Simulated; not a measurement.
**AlN (P6_3mc): Mo_Al, q = +1**

One charge state (+1) of a substitutional impurity in AlN (P6_3mc), run in a cell of 72 host atoms with 1 Al taken out and 1 Mo put in.

Program: an electronic-structure code. Level of theory: plane-wave PAW DFT, r2SCAN; relaxation and single points of a defect supercell at fixed charge in a uniform background. Results are calculated unless marked as measured.

## (1) Starting point

The cell holds 72 atoms: 35 Al, 36 N and 1 Mo. Cell: a = 9.320 Å, b = 9.320 Å, c = 9.956 Å, α = 90.0°, β = 90.0°, γ = 120.0°. It derives from AlN (space group P6_3mc). Nearest the centre at fractional (0.444, 0.556, 0.500): Mo34 at 0.00 Å, N11 at 1.89 Å, N43 at 1.89 Å, N35 at 1.89 Å, N40 at 1.90 Å, Al9 at 3.07 Å, Al13 at 3.07 Å, Al41 at 3.07 Å. The cell carries charge +1.

As a file:

```xyz
72
Lattice="9.3196 0.0000 0.0000 -4.6598 8.0710 0.0000 0.0000 0.0000 9.9565" Properties=species:S:1:pos:R:3 pbc="T T T"
Al    1.5533    0.8968    2.4852
Al    0.0000    1.7936    4.9743
N     1.5533    0.8968    4.3848
N     0.0000    1.7936    1.8957
Al    1.5533    0.8968    7.4634
Al    0.0000    1.7936    9.9525
N     1.5533    0.8968    9.3631
N     0.0000    1.7936    6.8739
Al    0.0000    3.5871    2.4852
Al   -1.5533    4.4839    4.9743
N     0.0000    3.5871    4.3848
N    -1.5533    4.4839    1.8957
Al    0.0000    3.5871    7.4634
Al   -1.5533    4.4839    9.9525
N     0.0000    3.5871    9.3631
N    -1.5533    4.4839    6.8739
Al   -1.5533    6.2774    2.4852
Al   -3.1065    7.1742    4.9743
N    -1.5533    6.2774    4.3848
N    -3.1065    7.1742    1.8957
Al   -1.5533    6.2774    7.4634
Al   -3.1065    7.1742    9.9525
N    -1.5533    6.2774    9.3631
N    -3.1065    7.1742    6.8739
Al    4.6598    0.8968    2.4852
Al    3.1065    1.7936    4.9743
N     4.6598    0.8968    4.3848
N     3.1065    1.7936    1.8957
Al    4.6598    0.8968    7.4634
Al    3.1065    1.7936    9.9525
N     4.6598    0.8968    9.3631
N     3.1065    1.7936    6.8739
Al    3.1065    3.5871    2.4852
Mo    1.5533    4.4839    4.9743
N     3.1065    3.5871    4.3848
N     1.5533    4.4839    1.8957
Al    3.1065    3.5871    7.4634
Al    1.5533    4.4839    9.9525
N     3.1065    3.5871    9.3631
N     1.5533    4.4839    6.8739
Al    1.5533    6.2774    2.4852
Al    0.0000    7.1742    4.9743
N     1.5533    6.2774    4.3848
N     0.0000    7.1742    1.8957
Al    1.5533    6.2774    7.4634
Al    0.0000    7.1742    9.9525
N     1.5533    6.2774    9.3631
N     0.0000    7.1742    6.8739
Al    7.7663    0.8968    2.4852
Al    6.2130    1.7936    4.9743
N     7.7663    0.8968    4.3848
N     6.2130    1.7936    1.8957
Al    7.7663    0.8968    7.4634
Al    6.2130    1.7936    9.9525
N     7.7663    0.8968    9.3631
N     6.2130    1.7936    6.8739
Al    6.2130    3.5871    2.4852
Al    4.6598    4.4839    4.9743
N     6.2130    3.5871    4.3848
N     4.6598    4.4839    1.8957
Al    6.2130    3.5871    7.4634
Al    4.6598    4.4839    9.9525
N     6.2130    3.5871    9.3631
N     4.6598    4.4839    6.8739
Al    4.6598    6.2774    2.4852
Al    3.1065    7.1742    4.9743
N     4.6598    6.2774    4.3848
N     3.1065    7.1742    1.8957
Al    4.6598    6.2774    7.4634
Al    3.1065    7.1742    9.9525
N     4.6598    6.2774    9.3631
N     3.1065    7.1742    6.8739
```

Screening for the image-charge correction: ε∞ = (4.49, 4.49, 4.72), ε0 = (8.15, 8.15, 9.65), computed on the host (DFPT, PBEsol, on the r2SCAN cell), and a cell off the functional's own equilibrium shifts the ionic part.

The cell's shortest repeat is 9.3 Å.

## (2) Relaxation, r2SCAN

Random displacements of about 0.05 Å break the site symmetry at the start, so that the relaxation can reach a distorted minimum if there is one. Forces are taken at one point at (¼, ¼, ¼). The cell holds 1 electron fewer than the neutral one, with a uniform background that keeps it neutral on the whole.

Input file qp1.relax/input.yaml:

```yaml
crystal:
  lattice:
    - [9.31956554, 9.0e-08, 0.0]
    - [-4.65978284, 8.07098046, 0.0]
    - [0.0, 0.0, 9.95647772]
  atoms:
    - { symbol: Al, position: [0.22222222, 0.11111111, 0.24960167] }
    - { symbol: Al, position: [0.11111111, 0.22222222, 0.49960167] }
    - { symbol: "N", position: [0.22222222, 0.11111111, 0.44039833] }
    - { symbol: "N", position: [0.11111111, 0.22222222, 0.19039833] }
    - { symbol: Al, position: [0.22222222, 0.11111111, 0.74960167] }
    - { symbol: Al, position: [0.11111111, 0.22222222, 0.99960167] }
    - { symbol: "N", position: [0.22222222, 0.11111111, 0.94039833] }
    - { symbol: "N", position: [0.11111111, 0.22222222, 0.69039833] }
    - { symbol: Al, position: [0.22222222, 0.44444444, 0.24960167] }
    - { symbol: Al, position: [0.11111111, 0.55555556, 0.49960167] }
    - { symbol: "N", position: [0.22222222, 0.44444444, 0.44039833] }
    - { symbol: "N", position: [0.11111111, 0.55555556, 0.19039833] }
    - { symbol: Al, position: [0.22222222, 0.44444444, 0.74960167] }
    - { symbol: Al, position: [0.11111111, 0.55555556, 0.99960167] }
    - { symbol: "N", position: [0.22222222, 0.44444444, 0.94039833] }
    - { symbol: "N", position: [0.11111111, 0.55555556, 0.69039833] }
    - { symbol: Al, position: [0.22222222, 0.77777778, 0.24960167] }
    - { symbol: Al, position: [0.11111111, 0.88888889, 0.49960167] }
    - { symbol: "N", position: [0.22222222, 0.77777778, 0.44039833] }
    - { symbol: "N", position: [0.11111111, 0.88888889, 0.19039833] }
    - { symbol: Al, position: [0.22222222, 0.77777778, 0.74960167] }
    - { symbol: Al, position: [0.11111111, 0.88888889, 0.99960167] }
    - { symbol: "N", position: [0.22222222, 0.77777778, 0.94039833] }
    - { symbol: "N", position: [0.11111111, 0.88888889, 0.69039833] }
    - { symbol: Al, position: [0.55555556, 0.11111111, 0.24960167] }
    - { symbol: Al, position: [0.44444444, 0.22222222, 0.49960167] }
    - { symbol: "N", position: [0.55555556, 0.11111111, 0.44039833] }
    - { symbol: "N", position: [0.44444444, 0.22222222, 0.19039833] }
    - { symbol: Al, position: [0.55555556, 0.11111111, 0.74960167] }
    - { symbol: Al, position: [0.44444444, 0.22222222, 0.99960167] }
    - { symbol: "N", position: [0.55555556, 0.11111111, 0.94039833] }
    - { symbol: "N", position: [0.44444444, 0.22222222, 0.69039833] }
    - { symbol: Al, position: [0.55555556, 0.44444444, 0.24960167] }
    - { symbol: Mo, position: [0.44444444, 0.55555556, 0.49960167] }
    - { symbol: "N", position: [0.55555556, 0.44444444, 0.44039833] }
    - { symbol: "N", position: [0.44444444, 0.55555556, 0.19039833] }
    - { symbol: Al, position: [0.55555556, 0.44444444, 0.74960167] }
    - { symbol: Al, position: [0.44444444, 0.55555556, 0.99960167] }
    - { symbol: "N", position: [0.55555556, 0.44444444, 0.94039833] }
    - { symbol: "N", position: [0.44444444, 0.55555556, 0.69039833] }
    - { symbol: Al, position: [0.55555556, 0.77777778, 0.24960167] }
    - { symbol: Al, position: [0.44444444, 0.88888889, 0.49960167] }
    - { symbol: "N", position: [0.55555556, 0.77777778, 0.44039833] }
    - { symbol: "N", position: [0.44444444, 0.88888889, 0.19039833] }
    - { symbol: Al, position: [0.55555556, 0.77777778, 0.74960167] }
    - { symbol: Al, position: [0.44444444, 0.88888889, 0.99960167] }
    - { symbol: "N", position: [0.55555556, 0.77777778, 0.94039833] }
    - { symbol: "N", position: [0.44444444, 0.88888889, 0.69039833] }
    - { symbol: Al, position: [0.88888889, 0.11111111, 0.24960167] }
    - { symbol: Al, position: [0.77777778, 0.22222222, 0.49960167] }
    - { symbol: "N", position: [0.88888889, 0.11111111, 0.44039833] }
    - { symbol: "N", position: [0.77777778, 0.22222222, 0.19039833] }
    - { symbol: Al, position: [0.88888889, 0.11111111, 0.74960167] }
    - { symbol: Al, position: [0.77777778, 0.22222222, 0.99960167] }
    - { symbol: "N", position: [0.88888889, 0.11111111, 0.94039833] }
    - { symbol: "N", position: [0.77777778, 0.22222222, 0.69039833] }
    - { symbol: Al, position: [0.88888889, 0.44444444, 0.24960167] }
    - { symbol: Al, position: [0.77777778, 0.55555556, 0.49960167] }
    - { symbol: "N", position: [0.88888889, 0.44444444, 0.44039833] }
    - { symbol: "N", position: [0.77777778, 0.55555556, 0.19039833] }
    - { symbol: Al, position: [0.88888889, 0.44444444, 0.74960167] }
    - { symbol: Al, position: [0.77777778, 0.55555556, 0.99960167] }
    - { symbol: "N", position: [0.88888889, 0.44444444, 0.94039833] }
    - { symbol: "N", position: [0.77777778, 0.55555556, 0.69039833] }
    - { symbol: Al, position: [0.88888889, 0.77777778, 0.24960167] }
    - { symbol: Al, position: [0.77777778, 0.88888889, 0.49960167] }
    - { symbol: "N", position: [0.88888889, 0.77777778, 0.44039833] }
    - { symbol: "N", position: [0.77777778, 0.88888889, 0.19039833] }
    - { symbol: Al, position: [0.88888889, 0.77777778, 0.74960167] }
    - { symbol: Al, position: [0.77777778, 0.88888889, 0.99960167] }
    - { symbol: "N", position: [0.88888889, 0.77777778, 0.94039833] }
    - { symbol: "N", position: [0.77777778, 0.88888889, 0.69039833] }
  host:
    repeats: [3, 3, 2]
    atoms:
      - { symbol: Al, position: [0.66666667, 0.33333333, 0.49920333] }
      - { symbol: Al, position: [0.33333333, 0.66666667, 0.99920333] }
      - { symbol: "N", position: [0.66666667, 0.33333333, 0.88079667] }
      - { symbol: "N", position: [0.33333333, 0.66666667, 0.38079667] }
total_charge: 1
basis:
  ecutwfc: 500
  xc_grid: 2
hamiltonian:
  xc: r2scan
  pseudopotentials: { kind: paw, paw: { folder: soft_1 } }
kpoints:
  mp_grid: { grid: [1, 1, 1], shift: [0.25, 0.25, 0.25] }
scf:
  occupations: { method: fixed }
  max_iter: 60
output:
  forces: true
  charged_corrections:
    epsilon: [4.49, 4.49, 4.72]
    static_epsilon: [8.15, 8.15, 9.65]
    defect_position: [0.444444, 0.555556, 0.499602]
relax:
  f_tol: 0.02
  max_steps: 80
  random_displacement: { amplitude: 0.05, seed: 2643 }
checkpoint:
  write: "../qp1.relax.run"
  compress: false
  write_wavefunctions: true
  write_every: 100000
```

On the command line:

```console
$ dft run input.yaml --threads 4 --pin off --max-ram 15073MiB --backend cpu --events-out ev --progress --plain --runs-dir out
```

Numbers of over 12 decimals in the logs are rounded to 6 here.

What it wrote:

```text
[... repeated set-up lines and file paths are left out, and long positions are rounded to six places ...]
Engine: dft, aarch64-unknown-linux-gnu
Pseudopotentials: kind: paw
Pseudopotential: Al, paw, valence charge 3, recommended cutoff 500 eV (meta_gga), soft_1/Al.paw
Pseudopotential: N, paw, valence charge 5, recommended cutoff 500 eV (meta_gga), soft_1/N.paw
Pseudopotential: Mo, paw, valence charge 14, recommended cutoff 500 eV (meta_gga), soft_1/Mo.paw
Functional definition: r2SCAN
  parameter k0 = 0.174
  parameter k1 = 0.065
  parameter a1 = 4.9479
  exchange = r2scan_x(k0 = k0, k1 = k1, a1 = a1)
  correlation = r2scan_c
Crystal: 72 atoms, lattice volume = 748.907 Å³
Basis set: ecut = 500 eV, 18913 PW (Γ), exchange–correlation on 144×144×150 points (8 copies of the dense FFT grid, shifted against one another)
Bands: 221, of which v1, the nominal top of the filled ones, is band 149 counted from 1 (148 counted from 0)
Symmetry: 1 space group operations
k-points: 1
Non-local potential: Al, projectors of the file, l = 0: 2, l = 1: 2, l = 2: 1
Non-local potential: N, projectors of the file, l = 0: 2, l = 1: 2, l = 2: 1
Non-local potential: Mo, projectors of the file, l = 0: 3, l = 1: 2, l = 2: 2, l = 3: 1
PAW form: soft (Blöchl's): semilocal exchange-correlation on the pseudo side does not see the compensation charge
PAW frozen core: Al, regenerated for the run's functional (the file was generated under x = pbe(κ = 0.804, μ = 0.219515), c = pbe(β = 0.066725))
PAW frozen core: N, regenerated for the run's functional (the file was generated under x = pbe(κ = 0.804, μ = 0.219515), c = pbe(β = 0.066725))
PAW frozen core: Mo, regenerated for the run's functional (the file was generated under x = pbe(κ = 0.804, μ = 0.219515), c = pbe(β = 0.066725))
PAW one-centre angular grid: Al, 302 points (default); XC on 160 Gauss nodes
PAW one-centre angular grid: N, 302 points (default); XC on 160 Gauss nodes
PAW one-centre angular grid: Mo, 590 points (default); XC on 160 Gauss nodes
Initial density: superposition of atomic densities (chi_scale 0.1, normalization cell, long waves kept (reshape's long-wave potential 0.05 eV rms))
Initial wavefunctions: pseudopotential atomic-orbital guess
Functional: x = r2scan, c = r2scan; τ floored in thin density (d = 2e-4 eV/Å³)
SCF iter   1: F=—  HF=-37894.838131 eV  |F-HF|=—  |Δ(HF+E_count)|=         —  Δρ=1.40e-1  dr2=1.79e2  dr2_τ=2.04e1  ethr=3.10e-3  ⟨swp⟩=5.0  Hψ=688  notcnv=0  defer=67
preconditioner: auto → Resta (q_TF=auto, 2.340 Å⁻¹)  ε∞=3.4  [insulator: Δε(μ)=0.054 eV  Ē_g=15.062 eV  n_scr=162 (ndim 8)  ℏωp=23.1 eV  f_vac=0.000  ε∞_Penn≈3.4]
SCF iter   2: F=—  HF=-37850.758389 eV  |F-HF|=—  |Δ(HF+E_count)|=    4.41e1  Δρ=5.24e-2  dr2=1.38e1  dr2_τ=4.72e0  ethr=3.10e-3  ⟨swp⟩=4.0  Hψ=533  notcnv=0  defer=69
SCF iter   3: F=—  HF=-37854.574505 eV  |F-HF|=—  |Δ(HF+E_count)|=    3.82e0  Δρ=3.21e-2  dr2=4.74e0  dr2_τ=5.91e-1  ethr=3.10e-3  ⟨swp⟩=3.0  Hψ=383  notcnv=0  defer=70
SCF iter   4: F=—  HF=-37854.809409 eV  |F-HF|=—  |Δ(HF+E_count)|=   2.35e-1  Δρ=2.26e-2  dr2=2.09e0  dr2_τ=3.86e-1  ethr=1.59e-3  ⟨swp⟩=2.0  Hψ=381  notcnv=0  defer=69
SCF iter   5: F=—  HF=-37854.731351 eV  |F-HF|=—  |Δ(HF+E_count)|=   7.81e-2  Δρ=1.43e-2  dr2=7.48e-1  dr2_τ=9.38e-2  ethr=7.00e-4  ⟨swp⟩=2.0  Hψ=305  notcnv=0  defer=69
SCF iter   6: F=—  HF=-37854.680832 eV  |F-HF|=—  |Δ(HF+E_count)|=   5.05e-2  Δρ=1.05e-2  dr2=4.06e-1  dr2_τ=3.95e-2  ethr=2.51e-4  ⟨swp⟩=2.0  Hψ=155  notcnv=0  defer=70
SCF iter   7: F=—  HF=-37854.689308 eV  |F-HF|=—  |Δ(HF+E_count)|=   8.48e-3  Δρ=1.52e-2  dr2=8.31e-1  dr2_τ=8.86e-2  ethr=1.36e-4  ⟨swp⟩=2.0  Hψ=154  notcnv=0  defer=70
SCF iter   8: F=—  HF=-37854.671048 eV  |F-HF|=—  |Δ(HF+E_count)|=   1.83e-2  Δρ=1.04e-2  dr2=3.95e-1  dr2_τ=7.74e-2  ethr=1.36e-4  ⟨swp⟩=2.0  Hψ=155  notcnv=0  defer=70
SCF iter   9: F=—  HF=-37854.685289 eV  |F-HF|=—  |Δ(HF+E_count)|=   1.42e-2  Δρ=1.24e-2  dr2=5.58e-1  dr2_τ=1.84e-2  ethr=1.32e-4  ⟨swp⟩=2.0  Hψ=155  notcnv=0  defer=70
SCF iter  10: F=—  HF=-37854.678294 eV  |F-HF|=—  |Δ(HF+E_count)|=   6.99e-3  Δρ=1.25e-2  dr2=5.62e-1  dr2_τ=8.05e-2  ethr=1.32e-4  ⟨swp⟩=2.0  Hψ=154  notcnv=0  defer=68
SCF iter  11: F=—  HF=-37854.694479 eV  |F-HF|=—  |Δ(HF+E_count)|=   1.62e-2  Δρ=1.54e-2  dr2=8.48e-1  dr2_τ=3.31e-2  ethr=1.32e-4  ⟨swp⟩=2.0  Hψ=155  notcnv=0  defer=70
SCF iter  12: F=—  HF=-37854.681657 eV  |F-HF|=—  |Δ(HF+E_count)|=   1.28e-2  Δρ=1.24e-2  dr2=5.56e-1  dr2_τ=3.26e-2  ethr=1.32e-4  ⟨swp⟩=1.0  Hψ=153  notcnv=0  defer=68
SCF iter  13: F=—  HF=-37854.679797 eV  |F-HF|=—  |Δ(HF+E_count)|=   1.86e-3  Δρ=9.28e-3  dr2=3.09e-1  dr2_τ=3.18e-2  ethr=1.32e-4  ⟨swp⟩=1.0  Hψ=153  notcnv=0  defer=68
SCF iter  14: F=—  HF=-37854.678504 eV  |F-HF|=—  |Δ(HF+E_count)|=   1.29e-3  Δρ=8.40e-3  dr2=2.52e-1  dr2_τ=1.61e-2  ethr=1.04e-4  ⟨swp⟩=1.0  Hψ=153  notcnv=0  defer=68
SCF iter  15: F=—  HF=-37854.677094 eV  |F-HF|=—  |Δ(HF+E_count)|=   1.41e-3  Δρ=7.17e-3  dr2=1.87e-1  dr2_τ=1.51e-2  ethr=8.45e-5  ⟨swp⟩=1.0  Hψ=153  notcnv=0  defer=68
SCF iter  16: F=—  HF=-37854.683154 eV  |F-HF|=—  |Δ(HF+E_count)|=   6.06e-3  Δρ=1.34e-2  dr2=6.45e-1  dr2_τ=6.17e-2  ethr=6.28e-5  ⟨swp⟩=1.0  Hψ=229  notcnv=0  defer=68  recentre
[...]
relax step  11: F+E_penalty+E_count = -37857.51363406 eV  Δ(F+E_penalty+E_count) = -2.541e-3 eV  max|allowed force component| = 1.694e-1 eV/Å  Δτ_max = 0.0493 Å  (9 SCF iters, accepted)
relax step  12: F+E_penalty+E_count = -37857.50535334 eV  Δ(F+E_penalty+E_count) = +8.281e-3 eV  max|allowed force component| = 4.096e-1 eV/Å  Δτ_max = 0.0648 Å  (7 SCF iters, dr2 threshold 2.41e-5 eV, rejected (line search))
relax step  13: F+E_penalty+E_count = -37857.51749591 eV  Δ(F+E_penalty+E_count) = -3.862e-3 eV  max|allowed force component| = 6.157e-2 eV/Å  Δτ_max = 0.0168 Å  (8 SCF iters, accepted)
relax step  14: F+E_penalty+E_count = -37857.51867047 eV  Δ(F+E_penalty+E_count) = -1.175e-3 eV  max|allowed force component| = 2.766e-2 eV/Å  Δτ_max = 0.0156 Å  (7 SCF iters, dr2 threshold 5.01e-7 eV, accepted)
relax step  15: F+E_penalty+E_count = -37857.51876166 eV  Δ(F+E_penalty+E_count) = -9.119e-5 eV  max|allowed force component| = 3.655e-2 eV/Å  Δτ_max = 0.0055 Å  (7 SCF iters, accepted)
[...]
relax step  16: F+E_penalty+E_count = -37857.51880239 eV  Δ(F+E_penalty+E_count) = -4.073e-5 eV  max|allowed force component| = 1.366e-2 eV/Å  Δτ_max = 0.0016 Å  (5 SCF iters, accepted)
NSCF: frozen V_eff on 1 k-points
the band table was solved once a step of the walk had ended and its energy, with any forces and stress, was formed, with the checks that follow a solve (1203 applications of the Hamiltonian). They found nothing against the state; [...]
iter 1 solved again at ethr=2.72e-11 eV; its pass at ethr=3.10e-3 eV (dr2=8.10e-8 eV) is discarded
SCF iter   1: F=—  HF=-37857.518802 eV  |F-HF|=—  |Δ(HF+E_count)|=         —  Δρ=4.09e-6  dr2=8.11e-8  dr2_τ=6.14e-9  ethr=2.72e-11  ⟨swp⟩=1.0  Hψ=617  notcnv=0
SCF iter   2: F=-37857.518802 eV  HF=-37857.518802 eV  |F-HF|=7.61e-9  |Δ(HF+E_count)|=   9.64e-9  Δρ=1.78e-6  dr2=1.59e-8  dr2_τ=2.08e-9  ethr=2.72e-11  ⟨swp⟩=3.0  Hψ=523  notcnv=0
SCF 17 converged in 2 iterations: F = -37857.518802 eV  dr2 = 1.59e-8
NSCF: frozen V_eff on 1 k-points
the band table was solved once a step of the walk had ended and its energy, with any forces and stress, was formed, with the checks that follow a solve (786 applications of the Hamiltonian). They found nothing against the state; [...]
SCF converged after 2 iterations
Free energy (F): -37857.518802 eV
Harris-Foulkes:  -37857.518802 eV  (|F-HF|=7.61e-9)
Internal energy: -37857.518802 eV  (E = F + TS)
E sigma→0 (E₀):  -37857.518802 eV
Fermi energy:    9.808106 eV
--- Per-component energies (eV) ---
  E_band       = 225.615963
  E_kinetic    = 6064.734765
  E_local      = -9375.465400  (includes V_loc(G=0)·N_el)
  E_nonlocal   = 1709.518987
  E_hartree    = 3536.241273
  E_xc         = -3592.270454
  E_vxc        = -4442.953451  (∫ρ·V_xc dr)
  E_paw        = -24531.958850  (= ΣΔE_a)
  E_vpaw       = -1042.965820  (= ΣTr[D̂ρ^β])
  E_aug_tail   = 0.000461  (compensation charges beyond the density's cutoff)
  E_vtau       = 240.264069  (kinetic-family band-sum trace: ∫τ·v_τ [+ j·A + Jᵃ·Aᵃ] dr)
  E_ewald      = -11664.930267
  E_core_change = -3.389317  (= ΣΔE_core)
  E_smearing   = -0.000000  (= −TS)
  E_closure    = -0.000000  (closes the sum)
  E_deformation_potential = 17.509447  (in the stress; not in F)
  Σ components = -37857.518802   (vs F -37857.518802, Δ=0.00e0)
--- Forces (eV/Å), atoms counted from 1 ---
  atom   1  Al    -0.00048564    -0.00029266     0.00182295
  atom   2  Al     0.00053940     0.00132573     0.00032715
  [... 6 atoms left out ...]
  atom   9  Al     0.00011929     0.00097030     0.00225045
  [... 1 atom left out ...]
  atom  11  N      0.00116307     0.00516681     0.00559772
  [... 1 atom left out ...]
  atom  13  Al    -0.00034099    -0.00071159     0.00039777
  [... 20 atoms left out ...]
  atom  34  Mo    -0.01369272     0.00306700    -0.00544048
  atom  35  N      0.00226190    -0.00494467     0.00096615
  [... 1 atom left out ...]
  atom  37  Al     0.00007251     0.00034245     0.00484849
  [... 2 atoms left out ...]
  atom  40  N      0.00058443     0.00034233     0.00211816
  atom  41  Al    -0.00145262    -0.00074549     0.00285957
  [... 1 atom left out ...]
  atom  43  N     -0.00391275    -0.00269252    -0.00029411
  [... 1 atom left out ...]
  atom  45  Al     0.00116620     0.00063296     0.00061834
  [... 27 atoms left out ...]
  max |Σ_I F_I| component: 4.96e-2 eV/Å
--- Charged-cell corrections in eV (Makov–Payne, q = +1.000 e, ε = [8.150, 8.150, 9.650]) ---
  F (periodic)     = -37857.518802  (uncorrected; the corrections below are reported, never added to it)
  E_corr1          = +0.262777  (monopole, q²α_M/2ε̄L, of the cell on which ε is isotropic)
  F Makov-Payne    = -37857.256025  (F + E_corr1; no measured alignment; for a localised charge, not one spread in a band: unchecked)
  no potential alignment in this run, which stands beside a crystal: run the host's input off dft write-host-input, and read the two finished runs by dft place-levels (neither reads a slab, a wire or a sheet, whose cell leaves a vacuum)
--- Band table (eV) ---
  k-point 0: bands = ["-54.2974", "-28.4402", "-27.5494", "-27.3408", [... 213 left out ...] "18.0062", "18.0442", "18.0910", "18.1081"]
--- Relaxed structure (16 steps of the walk, 13 accepted, 0 SCFs on fresh bases) ---
  F+E_penalty+E_count = -37857.51880239 eV   max|allowed force component| = 1.366e-2 eV/Å
  atoms:
    - { symbol: Al, position: [0.221441, 0.111196, 0.249115] }
    - { symbol: Al, position: [0.108872, 0.221691, 0.501543] }
    [... 6 atoms left out ...]
    - { symbol: Al, position: [0.217280, 0.442770, 0.247298] }
    [... 1 atom left out ...]
    - { symbol: N, position: [0.211978, 0.441859, 0.437562] }
    [... 1 atom left out ...]
    - { symbol: Al, position: [0.223132, 0.445050, 0.748245] }
    [... 20 atoms left out ...]
    - { symbol: Mo, position: [0.461381, 0.560689, 0.473667] }
    - { symbol: N, position: [0.560748, 0.431862, 0.437561] }
    [... 1 atom left out ...]
    - { symbol: Al, position: [0.556550, 0.445167, 0.750684] }
    [... 2 atoms left out ...]
    - { symbol: N, position: [0.446235, 0.555921, 0.686415] }
    - { symbol: Al, position: [0.558693, 0.785110, 0.242478] }
    [... 1 atom left out ...]
    - { symbol: N, position: [0.557617, 0.793491, 0.436367] }
    [... 1 atom left out ...]
    - { symbol: Al, position: [0.556454, 0.778019, 0.749966] }
    [... 27 atoms left out ...]
```

It took 4.6 min on 4 threads of Arm Neoverse V1, shared host; peak memory 1.7 GiB; 18 min of CPU time.

(Continued in part 2 of 2.)

[Logs are printed without paths, hosts, clocks, repeated set-up lines and the standing remarks that a program may print on its own settings, such as how far it seeks lower states.]

[Hosts, paths, dates, database ids (printed as entryN), source tags and the programs' standing remarks are cut or masked in the printed files.]

[A defect's name tells the site on which it was built; relaxed atoms can leave that site.]

[For some hosts the program warned that the k-mesh of the response run may be too coarse for force constants and the static dielectric constant; such warnings are not shown here.]
